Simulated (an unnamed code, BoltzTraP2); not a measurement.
# Band extrema and thermoelectric coefficients of KBr

How do electrons and holes move in KBr? Find the band edges, their curvature and the transport coefficients against doping.

Method: DFT LDA, scalar-relativistic, plane waves, PAW, in the unnamed code.

### Step 1. Starting point

It takes space group Fm-3m (No. 225, cubic). The conventional cell has a = 6.600 Å, b = 6.600 Å, c = 6.600 Å, α = 90.00°, β = 90.00°, γ = 90.00°. K has 6 Br at 3.30 Å nearest. Nearest to Br lie 6 K at 3.30 Å. Farther neighbours and most contacts between anions are not listed.

### Step 2. A first look on a coarse mesh

A coarse mesh with broad smearing shows cheaply whether there is a gap and how far the cell is from rest. The later settings follow from it.

Contents of input.yaml:

```yaml
crystal:
  lattice:
    - [0.0, 3.3, 3.3]
    - [3.3, 0.0, 3.3]
    - [3.3, 3.3, 0.0]
  atoms:
    - { symbol: K, position: [0.0, 0.0, 0.0] }
    - { symbol: Br, position: [0.5, 0.5, 0.5] }
kpoints:
  mp_grid: { grid: [6, 6, 6] }
hamiltonian:
  xc: lda
scf:
  occupations: { method: gaussian, width: 0.1 }
output:
  forces: true
  stress: true
  eigenvalues: true
```

Launch:

```
$ dft run input.yaml --threads 2 --pin off --max-ram 5120MiB --backend cpu --events-out ev --progress --plain --runs-dir out
```

Numbers of over 12 decimals in the logs are rounded to 6 here.

Output:

```text
Engine: dft, x86_64-unknown-linux-gnu
Pseudopotentials: kind: paw
Pseudopotential: K, paw, valence charge 9, recommended cutoff 420 eV (normal), K.paw
Pseudopotential: Br, paw, valence charge 7, recommended cutoff 420 eV (normal), Br.paw
Functional definition: SPW92
  exchange = slater_x
  correlation = pw_c
Crystal: 2 atoms, lattice volume = 71.874 Å³
Basis set: ecut = 420 eV, 1411 PW (Γ)
Bands: 12, of which v1, the nominal top of the filled ones, is band 8 counted from 1 (7 counted from 0)
Symmetry: 48 space group operations
Space group: Fm-3m (ITA 225), of the structure as read, at distance tolerance 4.2e-5 Å
k-points: 16 of 216
Non-local potential: K, projectors of the file, l = 0: 3, l = 1: 2, l = 2: 2
Non-local potential: Br, projectors of the file, l = 0: 2, l = 1: 2, l = 2: 2
PAW form: soft (Blöchl's): semilocal exchange-correlation on the pseudo side does not see the compensation charge
PAW frozen core: K, regenerated for the run's functional, and the local potential with it (the file was generated under x = pbe(κ = 0.804, μ = 0.219515), c = pbe(β = 0.066725))
PAW frozen core: Br, regenerated for the run's functional, and the local potential with it (the file was generated under x = pbe(κ = 0.804, μ = 0.219515), c = pbe(β = 0.066725))
PAW one-centre angular grid: K, 110 points (default); XC on 64 Gauss nodes
PAW one-centre angular grid: Br, 110 points (default); XC on 64 Gauss nodes
Initial density: superposition of atomic densities (neutral atoms: chi_scale 0, normalization atom), corrected by the library's trained network
Initial wavefunctions: pseudopotential atomic-orbital guess
Functional: x = slater, c = lda
SCF iter   1: F=—  HF=-4193.600113 eV  |F-HF|=—  |Δ(HF+E_count)|=         —  Δρ=4.66e-3  dr2=9.52e-3  ethr=1.77e-3  ⟨swp⟩=6.1  Hψ=1232  notcnv=0
preconditioner: auto → none  [insulator: Δε(μ)=3.992 eV  Ē_g=14.429 eV  σ=0.100 eV  W_gap=1.00  n_scr=14 (ndim 8)  ℏωp=16.4 eV  f_vac=0.056  D(μ)=0.00/eV (n_scr^D=0)  ε∞_Penn≈2.3]
SCF iter   2: F=—  HF=-4193.597279 eV  |F-HF|=—  |Δ(HF+E_count)|=   2.83e-3  Δρ=2.27e-3  dr2=1.78e-3  ethr=5.95e-5  ⟨swp⟩=1.9  Hψ=379  notcnv=0
SCF iter   3: F=—  HF=-4193.596833 eV  |F-HF|=—  |Δ(HF+E_count)|=   4.45e-4  Δρ=1.62e-4  dr2=1.24e-5  ethr=1.11e-5  ⟨swp⟩=1.0  Hψ=192  notcnv=0
SCF iter   4: F=—  HF=-4193.596835 eV  |F-HF|=—  |Δ(HF+E_count)|=   1.18e-6  Δρ=2.99e-5  dr2=4.67e-7  ethr=7.77e-8  ⟨swp⟩=2.0  Hψ=320  notcnv=0
iter 5 did not close the SCF: its close was put off for the readings that it lacked (scf_convergence_deferred on its scf_iter line)
SCF iter   5: F=-4193.596834 eV  HF=-4193.596834 eV  |F-HF|=1.13e-8  |Δ(HF+E_count)|=   1.77e-7  Δρ=1.44e-5  dr2=3.96e-8  ethr=2.92e-9  ⟨swp⟩=2.0  Hψ=292  notcnv=0
SCF iter   6: F=-4193.596834 eV  HF=-4193.596834 eV  |F-HF|=6.22e-9  |Δ(HF+E_count)|=   2.95e-9  Δρ=3.20e-6  dr2=8.39e-9  ethr=2.47e-10  ⟨swp⟩=3.7  Hψ=859  notcnv=0
SCF 1 converged in 6 iterations: F = -4193.596834 eV  dr2 = 8.39e-9
  greatest PAW one-centre occupation: 0.985 electrons in one spin orbital (limit 2), on the K atom at site 0 (counted from 0), in its partial waves of l = 0
SCF converged after 6 iterations
Free energy (F): -4193.596834 eV
Harris-Foulkes:  -4193.596834 eV  (|F-HF|=6.22e-9)
Internal energy: -4193.596834 eV  (E = F + TS)
E sigma→0 (E₀):  -4193.596834 eV
Fermi energy:    2.803775 eV
--- Per-component energies (eV) ---
  E_band       = -136.998590
  E_kinetic    = 387.767641
  E_local      = -841.624509  (includes V_loc(G=0)·N_el)
  E_nonlocal   = 87.034364
  E_hartree    = 270.620787
  E_xc         = -394.594867
  E_vxc        = -268.879609  (∫ρ·V_xc dr)
  E_paw        = -2903.278413  (= ΣΔE_a)
  E_vpaw       = -42.539570  (= ΣTr[D̂ρ^β])
  E_aug_tail   = -0.000004  (compensation charges beyond the density's cutoff)
  E_ewald      = -799.985846
  E_core_change = 0.464011  (= ΣΔE_core)
  E_smearing   = -0.000000  (= −TS)
  E_closure    = 0.000000  (closes the sum)
  Σ components = -4193.596834   (vs F -4193.596834, Δ=0.00e0)
--- Forces (eV/Å), atoms counted from 1 ---
  atom   1  K     -0.00000000    -0.00000000     0.00000000
  atom   2  Br     0.00000000    -0.00000000    -0.00000000
  max |Σ_I F_I| component: 3.71e-30 eV/Å
--- Stress (GPa, compression-positive) ---
       -1.644176      -0.000000       0.000000
        0.000000      -1.644176       0.000000
        0.000000       0.000000      -1.644176
  P = ⅓ Tr σ = -1.6442 GPa (-16.442 kbar)
--- Band table (eV; the first three rows and the last of 16) ---
  k-point 0: bands = [... 4 lower, -10.3458, 0.7872, 0.7872, 0.7872, 4.8176, 8.1438, 8.1438, 8.1438]
  k-point 1: bands = [... 4 lower, -10.2866, 0.3909, 0.6935, 0.6935, 5.4988, 7.9821, 8.4701, 8.4701]
  k-point 2: bands = [... 4 lower, -10.1768, -0.2120, 0.5184, 0.5184, 6.6294, 8.2109, 9.3400, 9.3400]
  k-point 15: bands = [... 4 lower, -10.2924, 0.0441, 0.2848, 0.3161, 7.0919, 8.3912, 8.7809, 9.7667]
```

Wall time 0.43 s (2 threads of Intel Xeon Platinum 8488C (Sapphire Rapids), shared host); peak memory 0.34 GiB.

This step gave:

| Quantity | Value |
| --- | --- |
| free energy | -4193.5968 eV |
| pressure | -1.644 GPa |
| energy per atom | -2096.7984 eV |
| volume per atom | 35.94 Å³ |
| VBM k | 0, 0, 0 |
| CBM k | 0, 0, 0 |
| gap on the ground-state mesh | 4.030 eV |
| direct gap on the ground-state mesh | 4.030 eV |

The cell starts stretched (-1.6 GPa), and the mesh shows a gap of 4.03 eV.

### Step 3. Relaxation

Gaps and masses hang on the geometry, which is therefore relaxed at this level first.

input.yaml, the sections that differ from step 2:

```yaml
scf:
  occupations: { method: gaussian, width: 0.02 }
relax:
  adjacent_minimum: "off"
  f_tol: 0.005
  max_steps: 80
  cell: { stress_tol: 0.05 }
# crystal, kpoints, hamiltonian, output: as in step 2
```

Output:

```text
[...]
Crystal: 2 atoms, lattice volume = 71.874 Å³
Basis set: ecut = 420 eV, 1411 PW (Γ)
Bands: 12, of which v1, the nominal top of the filled ones, is band 8 counted from 1 (7 counted from 0)
Symmetry: 48 space group operations
[...]
k-points: 16 of 216
[...]
SCF iter   1: F=—  HF=-4193.600107 eV  |F-HF|=—  |Δ(HF+E_count)|=         —  Δρ=4.66e-3  dr2=9.51e-3  ethr=1.77e-3  ⟨swp⟩=6.8  Hψ=1335  notcnv=0
[...]
SCF iter   6: F=-4193.596834 eV  HF=-4193.596834 eV  |F-HF|=6.55e-9  |Δ(HF+E_count)|=   2.62e-9  Δρ=3.18e-6  dr2=8.74e-9  ethr=2.44e-10  ⟨swp⟩=2.8  Hψ=675  notcnv=0
SCF 1 converged in 6 iterations: F = -4193.596834 eV  dr2 = 8.74e-9
[...]
relax step   1: F+E_penalty+E_count = -4193.59683445 eV  Δ(F+E_penalty+E_count) = +0.000e0 eV  max|allowed force component| = 7.815e-30 eV/Å  Δτ_max = 0.0000 Å  P = -1.644 GPa  Ω = 71.874 Å³  (6 SCF iters, dr2 threshold 1.00e-7 eV, accepted)
Crystal: 2 atoms, lattice volume = 68.326 Å³
Basis set: ecut = 420 eV, 1363 PW (Γ)
[...]
iter 1 solved again at ethr=9.46e-6 eV; its pass at ethr=3.10e-3 eV (dr2=1.51e-3 eV) is discarded
[...]
SCF iter   5: F=-4193.626539 eV  HF=-4193.626539 eV  |F-HF|=6.74e-9  |Δ(HF+E_count)|=   2.44e-8  Δρ=6.11e-6  dr2=1.44e-8  ethr=1.25e-9  ⟨swp⟩=6.2  Hψ=947  notcnv=0
SCF 2 converged in 5 iterations: F = -4193.626539 eV  dr2 = 1.44e-8
relax step   2: F+E_penalty+E_count = -4193.62653931 eV  Δ(F+E_penalty+E_count) = -2.970e-2 eV  max|allowed force component| = 1.088e-29 eV/Å  Δτ_max = 0.0000 Å  P = -0.972 GPa  Ω = 68.326 Å³  energy of the carried Pulay correction = +3.248e-4 eV  (5 SCF iters, dr2 threshold 2.00e-7 eV, accepted)
Crystal: 2 atoms, lattice volume = 63.781 Å³
Basis set: ecut = 420 eV, 1243 PW (Γ)
[...]
SCF iter   5: F=-4193.637892 eV  HF=-4193.637892 eV  |F-HF|=8.97e-9  |Δ(HF+E_count)|=   8.18e-8  Δρ=7.81e-6  dr2=2.01e-8  ethr=1.25e-9  ⟨swp⟩=6.5  Hψ=980  notcnv=0
SCF 3 converged in 5 iterations: F = -4193.637892 eV  dr2 = 2.01e-8
relax step   3: F+E_penalty+E_count = -4193.63789241 eV  Δ(F+E_penalty+E_count) = -1.135e-2 eV  max|allowed force component| = 6.081e-30 eV/Å  Δτ_max = 0.0000 Å  P = +0.291 GPa  Ω = 63.781 Å³  energy of the carried Pulay correction = +7.657e-4 eV  (5 SCF iters, dr2 threshold 2.00e-7 eV, accepted)
[...]
relax step   4: F+E_penalty+E_count = -4193.63858129 eV  Δ(F+E_penalty+E_count) = -6.889e-4 eV  max|allowed force component| = 2.209e-29 eV/Å  Δτ_max = 0.0000 Å  P = -0.032 GPa  Ω = 64.775 Å³  energy of the carried Pulay correction = +6.668e-4 eV  (4 SCF iters, dr2 threshold 2.00e-7 eV, accepted)
[...]
SCF iter   6: F=-4193.637932 eV  HF=-4193.637932 eV  |F-HF|=0.00e0  |Δ(HF+E_count)|=  7.28e-12  Δρ=4.36e-8  dr2=3.98e-13  ethr=1.00e-12  ⟨swp⟩=5.8  Hψ=767  notcnv=0
SCF 5 converged in 6 iterations: F = -4193.637932 eV  dr2 = 3.98e-13
relax step   5: F+E_penalty+E_count = -4193.63793233 eV  Δ(F+E_penalty+E_count) = +6.490e-4 eV  max|allowed force component| = 3.129e-29 eV/Å  Δτ_max = 0.0000 Å  P = -0.033 GPa  Ω = 64.775 Å³  stress off target by 3.34e-2 GPa  SCF on the basis re-selected at this cell (its energy is not comparable with the rows above)  (6 SCF iters)
basis re-selected at this cell: Δ(F+E_penalty+E_count) = +6.490e-4 eV, ΔP = -0.001 GPa vs the last step (what re-selecting the basis moved, of the pressure what is left beyond the Pulay correction that the steps carried, after the strain that the cell walked since its last selection, with what the two solves' SCF thresholds leave and, on support functions, any second-order correction that the steps lacked; it is no m [...]
SCF converged after 6 iterations
Free energy (F): -4193.637932 eV
[...]
Internal energy: -4193.637932 eV  (E = F + TS)
E sigma→0 (E₀):  -4193.637932 eV
Fermi energy:    3.700478 eV
[...]
--- Stress (GPa, compression-positive) ---
       -0.033350      -0.000000      -0.000000
       -0.000000      -0.033350      -0.000000
       -0.000000      -0.000000      -0.033350
  P = ⅓ Tr σ = -0.0334 GPa (-0.334 kbar)
--- Band table (eV; the first three rows and the last of 16) ---
  k-point 0: bands = [... 4 lower, -9.4063, 1.5424, 1.5424, 1.5424, 5.8585, 8.8947, 8.8947, 8.8947]
  k-point 1: bands = [... 4 lower, -9.3290, 1.0707, 1.4203, 1.4203, 6.6073, 8.7611, 9.2565, 9.2565]
  k-point 2: bands = [... 4 lower, -9.1847, 0.3593, 1.1956, 1.1956, 7.6836, 9.2220, 10.2247, 10.2247]
  k-point 15: bands = [... 4 lower, -9.3373, 0.6986, 0.9380, 1.0038, 7.8182, 9.5778, 9.7964, 10.9263]
--- Relaxed structure (4 steps of the walk, 4 accepted, 1 SCFs on fresh bases) ---
  F+E_penalty+E_count = -4193.63793233 eV   max|allowed force component| = 3.129e-29 eV/Å   (the final SCF, on the basis selected at the relaxed cell)
  cell:  # Å, volume = 64.7747 Å³
    - [0, 3.187561, 3.187561]
    - [3.187561, 0, 3.187561]
    - [3.187561, 3.187561, 0]
  atoms:
    - { symbol: K, position: [0, 0, 0] }
    - { symbol: Br, position: [0.500000, 0.500000, 0.500000] }
```

Run time: 2 s. Hardware: 2 threads; peak memory 0.37 GiB; 3.6 s of CPU time.

Relaxation path:

| step | energy less that of the first step (eV) | largest force component (eV/Å) | pressure (GPa) | volume (Å³) |
| --- | --- | --- | --- | --- |
| 1 | 0.0000 | 0.0000 | -1.64 | 71.87 |
| 2 | -0.0297 | 0.0000 | -0.97 | 68.33 |
| 3 | -0.0411 | 0.0000 | 0.29 | 63.78 |
| 4 | -0.0417 | 0.0000 | -0.03 | 64.77 |
| 5* | -0.0411 | 0.0000 | -0.03 | 64.77 |

Relaxation steps marked * repeat the geometry before them on a plane-wave basis chosen anew for their cell, so energy and pressure can jump there.

The run keeps the 48 symmetry operations that it works with, so distortions that break them were not tested.

| conventional cell, symmetrised | before | after | change |
| --- | --- | --- | --- |
| a (Å) | 6.600 | 6.375 | -3.4 % |
| b (Å) | 6.600 | 6.375 | -3.4 % |
| c (Å) | 6.600 | 6.375 | -3.4 % |
| volume (Å³/atom) | 35.94 | 32.39 | -9.9 % |

Final coordinates:

```cif
data_structure
_symmetry_space_group_name_H-M 'P 1'
_symmetry_Int_Tables_number 1
_cell_length_a 4.5079
_cell_length_b 4.5079
_cell_length_c 4.5079
_cell_angle_alpha 60.000
_cell_angle_beta 60.000
_cell_angle_gamma 60.000
_cell_volume 64.77
loop_
_atom_site_label
_atom_site_type_symbol
_atom_site_fract_x
_atom_site_fract_y
_atom_site_fract_z
_atom_site_occupancy
K1 K 0.00000 0.00000 0.00000 1
Br2 Br 0.50000 0.50000 0.50000 1
```

This step gave:

- free energy: -4193.6379 eV
- pressure: -0.03335 GPa
- energy per atom: -2096.8190 eV
- volume per atom: 32.39 Å³
- gap on the ground-state mesh: 4.316 eV
- direct gap on the ground-state mesh: 4.316 eV

The relaxation ends with a pressure of -0.03 GPa.

### Step 4. Relaxing the structure

This relaxation starts from the cell in which the run before ended, with a plane-wave basis chosen for that cell.

input.yaml, the sections that differ from step 3:

```yaml
crystal:
  lattice:
    - [0.0, 3.1875607708, 3.1875607708]
    - [3.1875607708, 0.0, 3.1875607708]
    - [3.1875607708, 3.1875607708, 0.0]
  atoms:
    - { symbol: K, position: [0.0, 0.0, 0.0] }
    - { symbol: Br, position: [0.5, 0.5, 0.5] }
output:
  forces: true
  stress: true
  eigenvalues: true
  write_density: true
  write_potential: true
  elf: true
  volumetric_format: npy
# kpoints, hamiltonian, scf, relax: as in step 3
```

Output:

```text
[...]
Crystal: 2 atoms, lattice volume = 64.775 Å³
Basis set: ecut = 420 eV, 1243 PW (Γ)
Bands: 12, of which v1, the nominal top of the filled ones, is band 8 counted from 1 (7 counted from 0)
Symmetry: 48 space group operations
[...]
k-points: 16 of 216
[...]
k-point 15: bands = [... 4 lower, -9.3373, 0.6986, 0.9380, 1.0038, 7.8182, 9.5778, 9.7964, 10.9263]
--- Relaxed structure (1 steps of the walk, 1 accepted, 1 SCFs on fresh bases) ---
[...]
cell:  # Å, volume = 64.7747 Å³
    - [0.0, 3.1875607708, 3.1875607708]
    - [3.1875607708, 0.0, 3.1875607708]
    - [3.1875607708, 3.1875607708, 0.0]
  atoms:
    - { symbol: K, position: [0.0, 0.0, 0.0] }
    - { symbol: Br, position: [0.5, 0.5, 0.5] }
[key lines of the parts left out:]
SCF converged after 4 iterations
Free energy (F): -4193.637932 eV
Fermi energy:    3.700478 eV
P = ⅓ Tr σ = -0.0334 GPa (-0.334 kbar)
```

Elapsed: 1.9 s, on 2 threads; peak memory 0.36 GiB.

Little changed from the start: no atom moved by 0.005 Å and no cell edge by 0.1 %.

### Step 5. Tighter thresholds

The runs that follow take small differences, which need a base closer to rest than an ordinary relaxation gives.

input.yaml, the sections that differ from step 4:

```yaml
scf:
  occupations: { method: fixed }
output:
  forces: true
  stress: true
  eigenvalues: true
relax:
  adjacent_minimum: "off"
  f_tol: 0.001
  max_steps: 60
  cell: { stress_tol: 0.01 }
# crystal, kpoints, hamiltonian: as in step 4
```

Output:

```text
[...]
Crystal: 2 atoms, lattice volume = 64.775 Å³
Basis set: ecut = 420 eV, 1243 PW (Γ)
Bands: 12, of which v1, the nominal top of the filled ones, is band 8 counted from 1 (7 counted from 0)
Symmetry: 48 space group operations
[...]
k-points: 16 of 216
[...]
k-point 15: bands = [... 4 lower, -9.3215, 0.7099, 0.9491, 1.0157, 7.8303, 9.5977, 9.8132, 10.9456]
--- Relaxed structure (3 steps of the walk, 3 accepted, 1 SCFs on fresh bases) ---
[...]
cell:  # Å, volume = 64.6675 Å³
    - [0, 3.185801, 3.185801]
    - [3.185801, 0, 3.185801]
    - [3.185801, 3.185801, 0]
  atoms:
    - { symbol: K, position: [0, 0, 0] }
    - { symbol: Br, position: [0.500000, 0.500000, 0.500000] }
[key lines of the parts left out:]
SCF converged after 6 iterations
Free energy (F): -4193.637942 eV
Fermi energy:    1.555280 eV
P = ⅓ Tr σ = 0.0001 GPa (0.001 kbar)
```

The job ended after 1.5 s (2 threads; peak memory 0.36 GiB).

Little changed from the start: no atom moved by 0.005 Å and no cell edge by 0.1 %.

Numbers from this step:

- pressure: 1.01e-4 GPa
- volume per atom: 32.33 Å³
- gap on the ground-state mesh: 4.321 eV
- direct gap on the ground-state mesh: 4.321 eV

### Step 6. Band mesh and path

Transport needs the bands over the whole zone. They are solved at fixed density on 18×18×18 points, with empty bands.

Contents of input.yaml:

```yaml
crystal:
  lattice:
    - [0.0, 3.1858006224, 3.1858006224]
    - [3.1858006224, 0.0, 3.1858006224]
    - [3.1858006224, 3.1858006224, 0.0]
  atoms:
    - { symbol: K, position: [0.0, 0.0, 0.0] }
    - { symbol: Br, position: [0.5, 0.5, 0.5] }
kpoints:
  mp_grid: { grid: [6, 6, 6] }
  band_path:
    path:
      - [[0.0, 0.0, 0.0], [0.5, 0.0, 0.5], [0.625, 0.25, 0.625]]
      - [[0.375, 0.375, 0.75], [0.0, 0.0, 0.0], [0.5, 0.5, 0.5], [0.5, 0.25, 0.75], [0.5, 0.0, 0.5]]
    npoints: 8
hamiltonian:
  xc: lda
scf:
  occupations: { method: gaussian, width: 0.01 }
  n_extra_bands: 8
output:
  eigenvalues: true
  boltztrap: { nscf_kmesh: [18, 18, 18] }
checkpoint:
  read: start.run
  write: ck
  compress: false
  write_wavefunctions: false
  write_every: 100000
```

Output:

```text
[...]
Crystal: 2 atoms, lattice volume = 64.667 Å³
Basis set: ecut = 420 eV, 1243 PW (Γ)
Bands: 16, of which v1, the nominal top of the filled ones, is band 8 counted from 1 (7 counted from 0)
Symmetry: 48 space group operations
[...]
k-points: 16 of 216
[...]
SCF iter   2: F=-4193.637942 eV  HF=-4193.637942 eV  |F-HF|=2.09e-11  |Δ(HF+E_count)|=   1.32e-7  Δρ=5.21e-7  dr2=4.65e-11  ethr=1.02e-12  ⟨swp⟩=6.5  Hψ=1151  notcnv=0
SCF 1 converged in 2 iterations: F = -4193.637942 eV  dr2 = 4.65e-11
[...]
NSCF: frozen V_eff on 50 k-points
[...]
SCF converged after 2 iterations
Free energy (F): -4193.637942 eV
[...]
Internal energy: -4193.637942 eV  (E = F + TS)
E sigma→0 (E₀):  -4193.637942 eV
Fermi energy:    3.715800 eV
[...]
--- Band table (eV; the first three rows and the last of 16) ---
  k-point 0: bands = [... 4 lower, -9.3908, 1.5553, 1.5553, 1.5553, 5.8763, 8.9072, 8.9072, 8.9072, ... 4 higher]
  k-point 1: bands = [... 4 lower, -9.3131, 1.0823, 1.4327, 1.4327, 6.6261, 8.7742, 9.2696, 9.2696, ... 4 higher]
  k-point 2: bands = [... 4 lower, -9.1682, 0.3691, 1.2071, 1.2071, 7.7010, 9.2393, 10.2394, 10.2394, ... 4 higher]
  k-point 15: bands = [... 4 lower, -9.3215, 0.7099, 0.9491, 1.0157, 7.8303, 9.5977, 9.8132, 10.9456, ... 4 higher]
```

Elapsed: 2.5 s, on 2 threads; peak memory 0.4 GiB.

The electronic bands at the labelled points (eV, zero at the Fermi level of the run; v1 is the highest filled band, c1 the lowest empty one):

| point | v3 | v2 | v1 | c1 | c2 | c3 | c4 |
| --- | --- | --- | --- | --- | --- | --- | --- |
| Γ | -2.16 | -2.16 | -2.16 | 2.16 | 5.19 | 5.19 | 5.19 |
| halfway | -3.06 | -2.36 | -2.36 | 3.76 | 3.99 | 6.61 | 6.83 |
| X | -3.12 | -2.50 | -2.50 | 3.26 | 5.10 | 7.20 | 7.57 |
| halfway | -3.09 | -2.64 | -2.52 | 3.50 | 5.39 | 7.09 | 7.38 |
| U | -2.99 | -2.96 | -2.58 | 4.12 | 6.17 | 6.31 | 7.14 |
| jump to K | -2.99 | -2.96 | -2.58 | 4.12 | 6.17 | 6.31 | 7.14 |
| halfway | -3.16 | -2.50 | -2.46 | 4.05 | 4.88 | 6.04 | 6.68 |
| Γ | -2.16 | -2.16 | -2.16 | 2.16 | 5.19 | 5.19 | 5.19 |
| halfway | -3.02 | -2.40 | -2.40 | 3.53 | 5.15 | 5.98 | 5.98 |
| L | -3.64 | -2.61 | -2.61 | 4.30 | 6.15 | 7.62 | 7.62 |
| halfway | -3.36 | -2.75 | -2.63 | 4.72 | 5.54 | 6.91 | 7.22 |
| W | -2.87 | -2.87 | -2.85 | 5.04 | 5.04 | 6.21 | 7.00 |
| halfway | -3.06 | -2.68 | -2.62 | 3.75 | 5.60 | 6.62 | 7.40 |
| X | -3.12 | -2.50 | -2.50 | 3.26 | 5.10 | 7.20 | 7.57 |

The electronic bands as a text plot (rows in eV, shown from -3.6 to 6.1 only):

```
    5.9 |+               + +    +     ++    +  ++ ++++      +
    5.5 |  ++          ++   ++   ++++    +++ ++       ++   + ++
    5.1 |++        ++++     ++++   ++++++++++           +++    ++
    4.7 |  ++     +        +  +++++                  +++   +
    4.3 |    +  ++        +                    ++++++       +
    3.9 |     ++         +      +            ++              +
    3.5 |       +++++ +++        ++         +                 +++
    3.1 |    +       +                     +
    2.7 |  ++                      ++    ++
    2.3 |++                          ++++
    1.9 |
    1.5 |
    1.0 |
    0.6 |
    0.2 |
   -0.2 |
   -0.6 |
   -1.0 |
   -1.4 |
   -1.8 |
   -2.2 |*********               ************
   -2.6 |  **     ***************  **    *** ************* ******
   -3.0 |    ***************    ***         *          **********
   -3.4 |                   ****             **********
         Γ           X  U|K            Γ         L        W     X
```

On this path the gap is direct, 4.32 eV, with the valence top at Γ and the conduction bottom at Γ.

[end of part 1 of 2]

[Launcher and loader lines and one remark on files are left out of these logs.]

[Logs are printed without paths, hosts, clocks, repeated set-up lines and the standing remarks that a program may print on its own settings, such as how far it seeks lower states.]

[Hosts, paths, dates, database ids (printed as entryN), source tags and the programs' standing remarks are cut or masked in the printed files.]
